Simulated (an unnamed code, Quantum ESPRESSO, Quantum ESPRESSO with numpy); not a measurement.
# WO3: band edges in two programs, part 3 of 4

Wanted: the same band-edge quantities of WO3 from two programs at one cell.

Quantum ESPRESSO 7.5 and the unnamed code; DFT PBEsol, scalar-relativistic, plane waves, PseudoDojo stringent norm-conserving pseudopotentials (the session's first sound run).

So far, gap on the ground-state mesh (eV): step 2 (ground state, Quantum ESPRESSO) 0.598.

## 6. Deformation potentials, Quantum ESPRESSO

Levels of different cells share no zero. Differences between bands need none; single edges are taken against the potential at the nuclei and a deep semicore band.

Numbers from this step:

```
bulk modulus                            : 248.3 GPa
conduction volume potential             : 2.77 eV, from the deepest semicore band
valence volume potential                : 4.079 eV, from the deepest semicore band
C11                                     : 652.1 GPa
C12                                     : 45.8 GPa
C44                                     : 70.3 GPa
effective acoustic potentials           : 2.77 eV, electrons, as the scattering model takes them: the volume part, with a shear part where a uniaxial potential or b and d were obtained; below cubic symmetry the r.m.s. over the strain directions that were run, each counted once
volume deformation potential of the gap : -1.309 eV, dE_gap/dlnV
pressure coefficient of the gap         : 5.3 meV/GPa
```

Central differences at +-0.01; hydro per unit volume strain; trig: xy = yz = xz; mean over a degenerate set; potential at the nuclei: smooth potential under a Gaussian of 0.2 Å, mean over atoms; neither reference gives absolute potentials. Deformation, by row:

| strain | band | point | kx (Å⁻¹) | ky (Å⁻¹) | kz (Å⁻¹) | dE/d(strain), from the electrostatic potential at the nuclei (eV) | the same from the deepest semicore band (eV) | lowest branch less the mean (eV) | highest branch less the mean (eV) |
| --- | --- | --- | --- | --- | --- | --- | --- | --- | --- |
| hydro | conduction | Γ | 0 | 0 | 0 | 0.383 | 2.77 | 0 | 0 |
| hydro | valence | R | -0.828 | -0.828 | -0.828 | 1.691 | 4.079 | 0 | 0 |
| zz | conduction | Γ | 0 | 0 | 0 | 0.382 | 2.772 | -0.748 | 0.374 |
| zz | valence | R | -0.828 | -0.828 | -0.828 | 1.692 | 4.082 | -2.513 | 1.256 |
| trig | conduction | Γ | 0 | 0 | 0 | -0.006 | -0.002 | -0.113 | 0.226 |
| trig | valence | R | -0.828 | -0.828 | -0.828 | 0.005 | 0.009 | -0.286 | 0.143 |

One per cent more volume, by uniform scaling, moves the gap of 0.60 eV by -13 meV.

## 7. Zone-centre phonons and dielectric response, Quantum ESPRESSO

Polar scattering is set by the two dielectric constants and the longitudinal optical modes, which linear response at the zone centre gives.

This step: DFT PBEsol, scalar-relativistic, plane waves, PseudoDojo stringent norm-conserving pseudopotentials (Quantum ESPRESSO 7.5).

Input file ph.in:

```
phonons
&INPUTPH
  prefix = 'x'
  outdir = './tmp'
  fildyn = 'g.dyn'
  tr2_ph = 1.0d-16
  epsil  = .true.
/
0.000000000 0.000000000 0.000000000
```

Input file scf.in:

```
&CONTROL
  calculation = 'scf'
  prefix      = 'x'
  outdir      = './tmp'
  pseudo_dir  = './pseudo'
  tprnfor     = .true.
  tstress     = .true.
/
&SYSTEM
  ibrav       = 0
  nat         = 4
  ntyp        = 2
  ecutwfc     = 92.0
  occupations = 'fixed'
  nbnd        = 18
/
&ELECTRONS
  conv_thr         = 1.0d-12
  mixing_beta      = 0.7
  electron_maxstep = 100
/
ATOMIC_SPECIES
 W     183.8400  W.upf
 O      15.9990  O.upf
CELL_PARAMETERS angstrom
     3.796187789    0.000000000    0.000000000
     0.000000000    3.796187789    0.000000000
     0.000000000    0.000000000    3.796187789
ATOMIC_POSITIONS crystal
 W      0.000000000   0.000000000   0.000000000
 O      0.000000000   0.000000000   0.500000000
 O      0.000000000   0.500000000   0.000000000
 O      0.500000000   0.000000000   0.000000000
K_POINTS automatic
 8 8 8 0 0 0
```

Launch:

```console
> OMP_NUM_THREADS=1 mpirun -n 4 ph.x -nk 4 -in ph.in > ph.out
```

The log of the run:

```text
[banner, memory and clock lines left out]
Program PHONON v.7.5

     ./tmp/x.save/

     IMPORTANT: XC functional enforced from input :
     Exchange-correlation= PBESOL
                           (   1   4  10   8   0   0   0)
     Any further DFT definition will be discarded
     Please, verify this is what you really want

     G-vector sticks info

     Reading collected, re-writing distributed wavefunctions in ./tmp/

     Number and degeneracy of irreps per q-point
       N         xq(1)         xq(2)         xq(3)   N irreps
       1   0.000000000   0.000000000   0.000000000       4
        3   3   3   3

     Calculation of q =    0.0000000   0.0000000   0.0000000

     phonons

     bravais-lattice index     =            0
     lattice parameter (alat)  =       7.1738  a.u.
     unit-cell volume          =     369.1813 (a.u.)^3
     number of atoms/cell      =            4
     number of atomic types    =            2
     kinetic-energy cut-off    =      92.0000  Ry
     charge density cut-off    =     368.0000  Ry
     convergence threshold     =      1.0E-16
     beta                      =       0.7000
     number of iterations used =            4
     Exchange-correlation= PBESOL
                           (   1   4  10   8   0   0   0)

     celldm(1)=    7.17376  celldm(2)=    0.00000  celldm(3)=    0.00000
     celldm(4)=    0.00000  celldm(5)=    0.00000  celldm(6)=    0.00000

     crystal axes: (cart. coord. in units of alat)
               a(1) = (  1.0000  0.0000  0.0000 )
               a(2) = (  0.0000  1.0000  0.0000 )
               a(3) = (  0.0000  0.0000  1.0000 )

     reciprocal axes: (cart. coord. in units 2 pi/alat)
               b(1) = (  1.0000  0.0000  0.0000 )
               b(2) = (  0.0000  1.0000  0.0000 )
               b(3) = (  0.0000  0.0000  1.0000 )

     Atoms inside the unit cell:

     Cartesian axes

     site n.  atom      mass           positions (alat units)
        1  W     183.8400   tau(    1) = (    0.00000    0.00000    0.00000  )
        2  O      15.9990   tau(    2) = (    0.00000    0.00000    0.50000  )
        3  O      15.9990   tau(    3) = (    0.00000    0.50000    0.00000  )
        4  O      15.9990   tau(    4) = (    0.50000    0.00000    0.00000  )

     Computing dynamical matrix for
                    q = (   0.0000000   0.0000000   0.0000000 )

     49 Sym.Ops. (with q -> -q+G )

     G cutoff =  479.7127  (  43819 G-vectors)     FFT grid: ( 45, 45, 45)
     number of k points=    35
                       cart. coord. in units 2pi/alat
        k(    1) = (   0.0000000   0.0000000   0.0000000), wk =   0.0039062
        k(    2) = (   0.0000000   0.0000000   0.1250000), wk =   0.0234375
        k(    3) = (   0.0000000   0.0000000   0.2500000), wk =   0.0234375
        k(    4) = (   0.0000000   0.0000000   0.3750000), wk =   0.0234375
        k(    5) = (   0.0000000   0.0000000  -0.5000000), wk =   0.0117188
        k(    6) = (   0.0000000   0.1250000   0.1250000), wk =   0.0468750
        k(    7) = (   0.0000000   0.1250000   0.2500000), wk =   0.0937500
        k(    8) = (   0.0000000   0.1250000   0.3750000), wk =   0.0937500
        k(    9) = (   0.0000000   0.1250000  -0.5000000), wk =   0.0468750
        k(   10) = (   0.0000000   0.2500000   0.2500000), wk =   0.0468750
        k(   11) = (   0.0000000   0.2500000   0.3750000), wk =   0.0937500
        k(   12) = (   0.0000000   0.2500000  -0.5000000), wk =   0.0468750
        k(   13) = (   0.0000000   0.3750000   0.3750000), wk =   0.0468750
        k(   14) = (   0.0000000   0.3750000  -0.5000000), wk =   0.0468750
        k(   15) = (   0.0000000  -0.5000000  -0.5000000), wk =   0.0117188
        k(   16) = (   0.1250000   0.1250000   0.1250000), wk =   0.0312500
[...]
k(   28) = (   0.2500000   0.2500000  -0.5000000), wk =   0.0468750
        k(   29) = (   0.2500000   0.3750000   0.3750000), wk =   0.0937500
        k(   30) = (   0.2500000   0.3750000  -0.5000000), wk =   0.0937500
        k(   31) = (   0.2500000  -0.5000000  -0.5000000), wk =   0.0234375
        k(   32) = (   0.3750000   0.3750000   0.3750000), wk =   0.0312500
        k(   33) = (   0.3750000   0.3750000  -0.5000000), wk =   0.0468750
        k(   34) = (   0.3750000  -0.5000000  -0.5000000), wk =   0.0234375
        k(   35) = (  -0.5000000  -0.5000000  -0.5000000), wk =   0.0039062

     PseudoPot. # 1 for W  read from file:
     ./pseudo/W.upf
     Pseudo is Norm-conserving + core correction, Zval = 14.0
     Using radial grid of 1396 points,  8 beta functions with:
                l(1) =   0
                l(2) =   0
                l(3) =   1
                l(4) =   1
                l(5) =   2
                l(6) =   2
                l(7) =   3
                l(8) =   3

     PseudoPot. # 2 for O  read from file:
     ./pseudo/O.upf
     Pseudo is Norm-conserving + core correction, Zval =  6.0
     Using radial grid of  936 points,  5 beta functions with:
                l(1) =   0
                l(2) =   0
                l(3) =   1
                l(4) =   1
                l(5) =   2

     Mode symmetry, O_h (m-3m)  point group:

     Electric field:
     Dielectric constant
     Born effective charges as d Force / d E

     Atomic displacements:
     There are    4 irreducible representations

     Representation     1      3 modes -  To be done

     Representation     2      3 modes -  To be done

     Representation     3      3 modes -  To be done

     Representation     4      3 modes -  To be done

     Alpha used in Ewald sum =   2.8000

     Electric Fields Calculation

      thresh= 1.000E-02 alpha_mix =  0.700 |ddv_scf|^2 =  3.484E-08

      thresh= 1.867E-05 alpha_mix =  0.700 |ddv_scf|^2 =  3.705E-09

      thresh= 6.087E-06 alpha_mix =  0.700 |ddv_scf|^2 =  5.192E-10

      thresh= 2.279E-06 alpha_mix =  0.700 |ddv_scf|^2 =  1.512E-11

      thresh= 3.889E-07 alpha_mix =  0.700 |ddv_scf|^2 =  1.864E-13

      thresh= 4.318E-08 alpha_mix =  0.700 |ddv_scf|^2 =  3.838E-15

      thresh= 6.195E-09 alpha_mix =  0.700 |ddv_scf|^2 =  1.232E-16

      thresh= 1.110E-09 alpha_mix =  0.700 |ddv_scf|^2 =  3.481E-18

     End of electric fields calculation

          Dielectric constant in cartesian axis

          (       9.722881988       0.000000000       0.000000000 )
          (       0.000000000       9.722881988       0.000000000 )
          (       0.000000000       0.000000000       9.722881988 )

          Effective charges (d Force / dE) in cartesian axis without acoustic sum rule applied (asr)

           atom    1  W     Mean Z*:       13.49922
      Ex  (       13.49922        0.00000        0.00000 )
      Ey  (        0.00000       13.49922        0.00000 )
      Ez  (        0.00000        0.00000       13.49922 )
           atom    2  O     Mean Z*:       -4.51251
      Ex  (       -1.82376        0.00000        0.00000 )
      Ey  (        0.00000       -1.82376        0.00000 )
      Ez  (        0.00000        0.00000       -9.89001 )
           atom    3  O     Mean Z*:       -4.51251
      Ex  (       -1.82376        0.00000        0.00000 )
      Ey  (        0.00000       -9.89001        0.00000 )
      Ez  (        0.00000        0.00000       -1.82376 )
           atom    4  O     Mean Z*:       -4.51251
      Ex  (       -9.89001        0.00000        0.00000 )
      Ey  (        0.00000       -1.82376        0.00000 )
      Ez  (        0.00000        0.00000       -1.82376 )

          Effective charges Sum: Mean:       -0.03831
             -0.03831        0.00000        0.00000
              0.00000       -0.03831        0.00000
              0.00000        0.00000       -0.03831

          Effective charges (d Force / dE) in cartesian axis with asr applied:
           atom    1  W     Mean Z*:       13.50880
      E*x (       13.50880        0.00000        0.00000 )
      E*y (        0.00000       13.50880        0.00000 )
      E*z (        0.00000        0.00000       13.50880 )
           atom    2  O     Mean Z*:       -4.50293
      E*x (       -1.81418        0.00000        0.00000 )
      E*y (        0.00000       -1.81418        0.00000 )
      E*z (        0.00000        0.00000       -9.88043 )
           atom    3  O     Mean Z*:       -4.50293
      E*x (       -1.81418        0.00000        0.00000 )
      E*y (        0.00000       -9.88043        0.00000 )
      E*z (        0.00000        0.00000       -1.81418 )
           atom    4  O     Mean Z*:       -4.50293
      E*x (       -9.88043        0.00000        0.00000 )
      E*y (        0.00000       -1.81418        0.00000 )
      E*z (        0.00000        0.00000       -1.81418 )

     Representation #   1 modes #   1   2   3

     Self-consistent Calculation

      thresh= 1.000E-02 alpha_mix =  0.700 |ddv_scf|^2 =  8.276E-07

      thresh= 9.097E-05 alpha_mix =  0.700 |ddv_scf|^2 =  1.832E-07

      thresh= 4.280E-05 alpha_mix =  0.700 |ddv_scf|^2 =  1.098E-10

      thresh= 1.048E-06 alpha_mix =  0.700 |ddv_scf|^2 =  4.555E-12

      thresh= 2.134E-07 alpha_mix =  0.700 |ddv_scf|^2 =  2.821E-14

      thresh= 1.680E-08 alpha_mix =  0.700 |ddv_scf|^2 =  8.887E-16

      thresh= 2.981E-09 alpha_mix =  0.700 |ddv_scf|^2 =  1.421E-17

     End of self-consistent calculation

     Convergence has been achieved

     Representation #   2 modes #   4   5   6

     Self-consistent Calculation

      thresh= 1.000E-02 alpha_mix =  0.700 |ddv_scf|^2 =  4.734E-07

[...]
End of self-consistent calculation

     Convergence has been achieved

     Representation #   3 modes #   7   8   9

     Self-consistent Calculation

[...]
thresh= 5.189E-09 alpha_mix =  0.700 |ddv_scf|^2 =  1.201E-16

      thresh= 1.096E-09 alpha_mix =  0.700 |ddv_scf|^2 =  1.550E-18

     End of self-consistent calculation

     Convergence has been achieved

     Representation #   4 modes #  10  11  12

     Self-consistent Calculation

      thresh= 1.000E-02 alpha_mix =  0.700 |ddv_scf|^2 =  2.281E-07

      thresh= 4.776E-05 alpha_mix =  0.700 |ddv_scf|^2 =  1.793E-09

      thresh= 4.234E-06 alpha_mix =  0.700 |ddv_scf|^2 =  2.931E-11

      thresh= 5.414E-07 alpha_mix =  0.700 |ddv_scf|^2 =  2.683E-13

      thresh= 5.180E-08 alpha_mix =  0.700 |ddv_scf|^2 =  8.639E-16

      thresh= 2.939E-09 alpha_mix =  0.700 |ddv_scf|^2 =  2.448E-17

     End of self-consistent calculation

     Convergence has been achieved

     Number of q in the star =    1
     List of q in the star:
          1   0.000000000   0.000000000   0.000000000

          Dielectric constant in cartesian axis

          (       9.722881988       0.000000000       0.000000000 )
          (       0.000000000       9.722881988       0.000000000 )
          (       0.000000000       0.000000000       9.722881988 )

          Effective charges (d Force / dE) in cartesian axis without acoustic sum rule applied (asr)

           atom    1  W     Mean Z*:       13.49922
      Ex  (       13.49922        0.00000        0.00000 )
      Ey  (        0.00000       13.49922        0.00000 )
      Ez  (        0.00000        0.00000       13.49922 )
           atom    2  O     Mean Z*:       -4.51251
      Ex  (       -1.82376        0.00000        0.00000 )
      Ey  (        0.00000       -1.82376        0.00000 )
      Ez  (        0.00000        0.00000       -9.89001 )
           atom    3  O     Mean Z*:       -4.51251
      Ex  (       -1.82376        0.00000        0.00000 )
      Ey  (        0.00000       -9.89001        0.00000 )
      Ez  (        0.00000        0.00000       -1.82376 )
           atom    4  O     Mean Z*:       -4.51251
      Ex  (       -9.89001        0.00000        0.00000 )
      Ey  (        0.00000       -1.82376        0.00000 )
      Ez  (        0.00000        0.00000       -1.82376 )

          Effective charges Sum: Mean:       -0.03831
             -0.03831        0.00000        0.00000
              0.00000       -0.03831        0.00000
              0.00000        0.00000       -0.03831

          Effective charges (d Force / dE) in cartesian axis with asr applied:
           atom    1  W     Mean Z*:       13.50880
      E*x (       13.50880        0.00000        0.00000 )
      E*y (        0.00000       13.50880        0.00000 )
      E*z (        0.00000        0.00000       13.50880 )
           atom    2  O     Mean Z*:       -4.50293
      E*x (       -1.81418        0.00000        0.00000 )
      E*y (        0.00000       -1.81418        0.00000 )
      E*z (        0.00000        0.00000       -9.88043 )
           atom    3  O     Mean Z*:       -4.50293
      E*x (       -1.81418        0.00000        0.00000 )
      E*y (        0.00000       -9.88043        0.00000 )
      E*z (        0.00000        0.00000       -1.81418 )
           atom    4  O     Mean Z*:       -4.50293
      E*x (       -9.88043        0.00000        0.00000 )
      E*y (        0.00000       -1.81418        0.00000 )
      E*z (        0.00000        0.00000       -1.81418 )

     Diagonalizing the dynamical matrix

     q = (    0.000000000   0.000000000   0.000000000 )

 **************************************************************************
     freq (    1) =      -8.314045 [THz] =    -277.326677 [cm-1]
     freq (    2) =      -8.314045 [THz] =    -277.326677 [cm-1]
     freq (    3) =      -8.314045 [THz] =    -277.326677 [cm-1]
     freq (    4) =       0.079020 [THz] =       2.635818 [cm-1]
     freq (    5) =       0.079020 [THz] =       2.635818 [cm-1]
     freq (    6) =       0.079020 [THz] =       2.635818 [cm-1]
     freq (    7) =       6.823653 [THz] =     227.612577 [cm-1]
     freq (    8) =       6.823653 [THz] =     227.612577 [cm-1]
     freq (    9) =       6.823653 [THz] =     227.612577 [cm-1]
     freq (   10) =      17.211187 [THz] =     574.103400 [cm-1]
     freq (   11) =      17.211187 [THz] =     574.103400 [cm-1]
     freq (   12) =      17.211187 [THz] =     574.103400 [cm-1]
 **************************************************************************

     Mode symmetry, O_h (m-3m)  point group:

     freq (   1-   3) =       -277.3  [cm-1]   --> T_1u G_15  G_4- I
     freq (   4-   6) =          2.6  [cm-1]   --> T_1u G_15  G_4- I
     freq (   7-   9) =        227.6  [cm-1]   --> T_2u G_25  G_5-
     freq (  10-  12) =        574.1  [cm-1]   --> T_1u G_15  G_4- I
```

ε∞:

```
9.72 0.00 0.00
0.00 9.72 0.00
0.00 0.00 9.72
```

Born charge (rows field, columns displacement), before the sum rule (e), principal values of the symmetric part by kind of site:

| atom | atoms with these values | low | middle | high | mean |
| --- | --- | --- | --- | --- | --- |
| W1 | 1 | 13.50 | 13.50 | 13.50 | 13.50 |
| O2 | 3 | -9.89 | -1.82 | -1.82 | -4.51 |

In full for W1:

```
13.50  0.00  0.00
 0.00 13.50  0.00
 0.00  0.00 13.50
```

Normalised displacements of the dynamical-matrix file; no sum rule. The modes at Γ (shares of kinetic energy by element, %) (negative means imaginary):

| mode | frequency (cm⁻¹) | symmetry | W % | O % |
| --- | --- | --- | --- | --- |
| 1 | -277.3 | T_1u G_15 G_4- I | 21 | 79 |
| 2 | -277.3 | T_1u G_15 G_4- I | 21 | 79 |
| 3 | -277.3 | T_1u G_15 G_4- I | 21 | 79 |
| 4 | 2.6 | T_1u G_15 G_4- I | 79 | 21 |
| 5 | 2.6 | T_1u G_15 G_4- I | 79 | 21 |
| 6 | 2.6 | T_1u G_15 G_4- I | 79 | 21 |
| 7 | 227.6 | T_2u G_25 G_5- | 0 | 100 |
| 8 | 227.6 | T_2u G_25 G_5- | 0 | 100 |
| 9 | 227.6 | T_2u G_25 G_5- | 0 | 100 |
| 10 | 574.1 | T_1u G_15 G_4- I | 0 | 100 |
| 11 | 574.1 | T_1u G_15 G_4- I | 0 | 100 |
| 12 | 574.1 | T_1u G_15 G_4- I | 0 | 100 |

Displacements in mode 3 (-277.3 cm⁻¹), the largest set to 1:
```
W1   0.01 -0.13 -0.24
O2  -0.04  0.46  1.00
O3  -0.04  0.53  0.87
O4  -0.04  0.46  0.87
```

Displacements in mode 12 (574.1 cm⁻¹), the largest set to 1:
```
W1   0.00  0.00 -0.01
O2   0.00  0.00 -1.00
O3   0.00  0.00  0.56
O4   0.00  0.00  0.56
```

The ε∞ is isotropic, 9.72. Mean Born charge (rows field, columns displacement), before the sum rule: W1 13.50, O2 -4.51 e.

(Part 3 of 4 ends here.)

[Launcher and loader lines and one remark on files are left out of these logs.]

[Logs are printed without paths, hosts, clocks, repeated set-up lines and the standing remarks that a program may print on its own settings, such as how far it seeks lower states.]

[Hosts, paths, dates, database ids (printed as entryN), source tags and the programs' standing remarks are cut or masked in the printed files.]
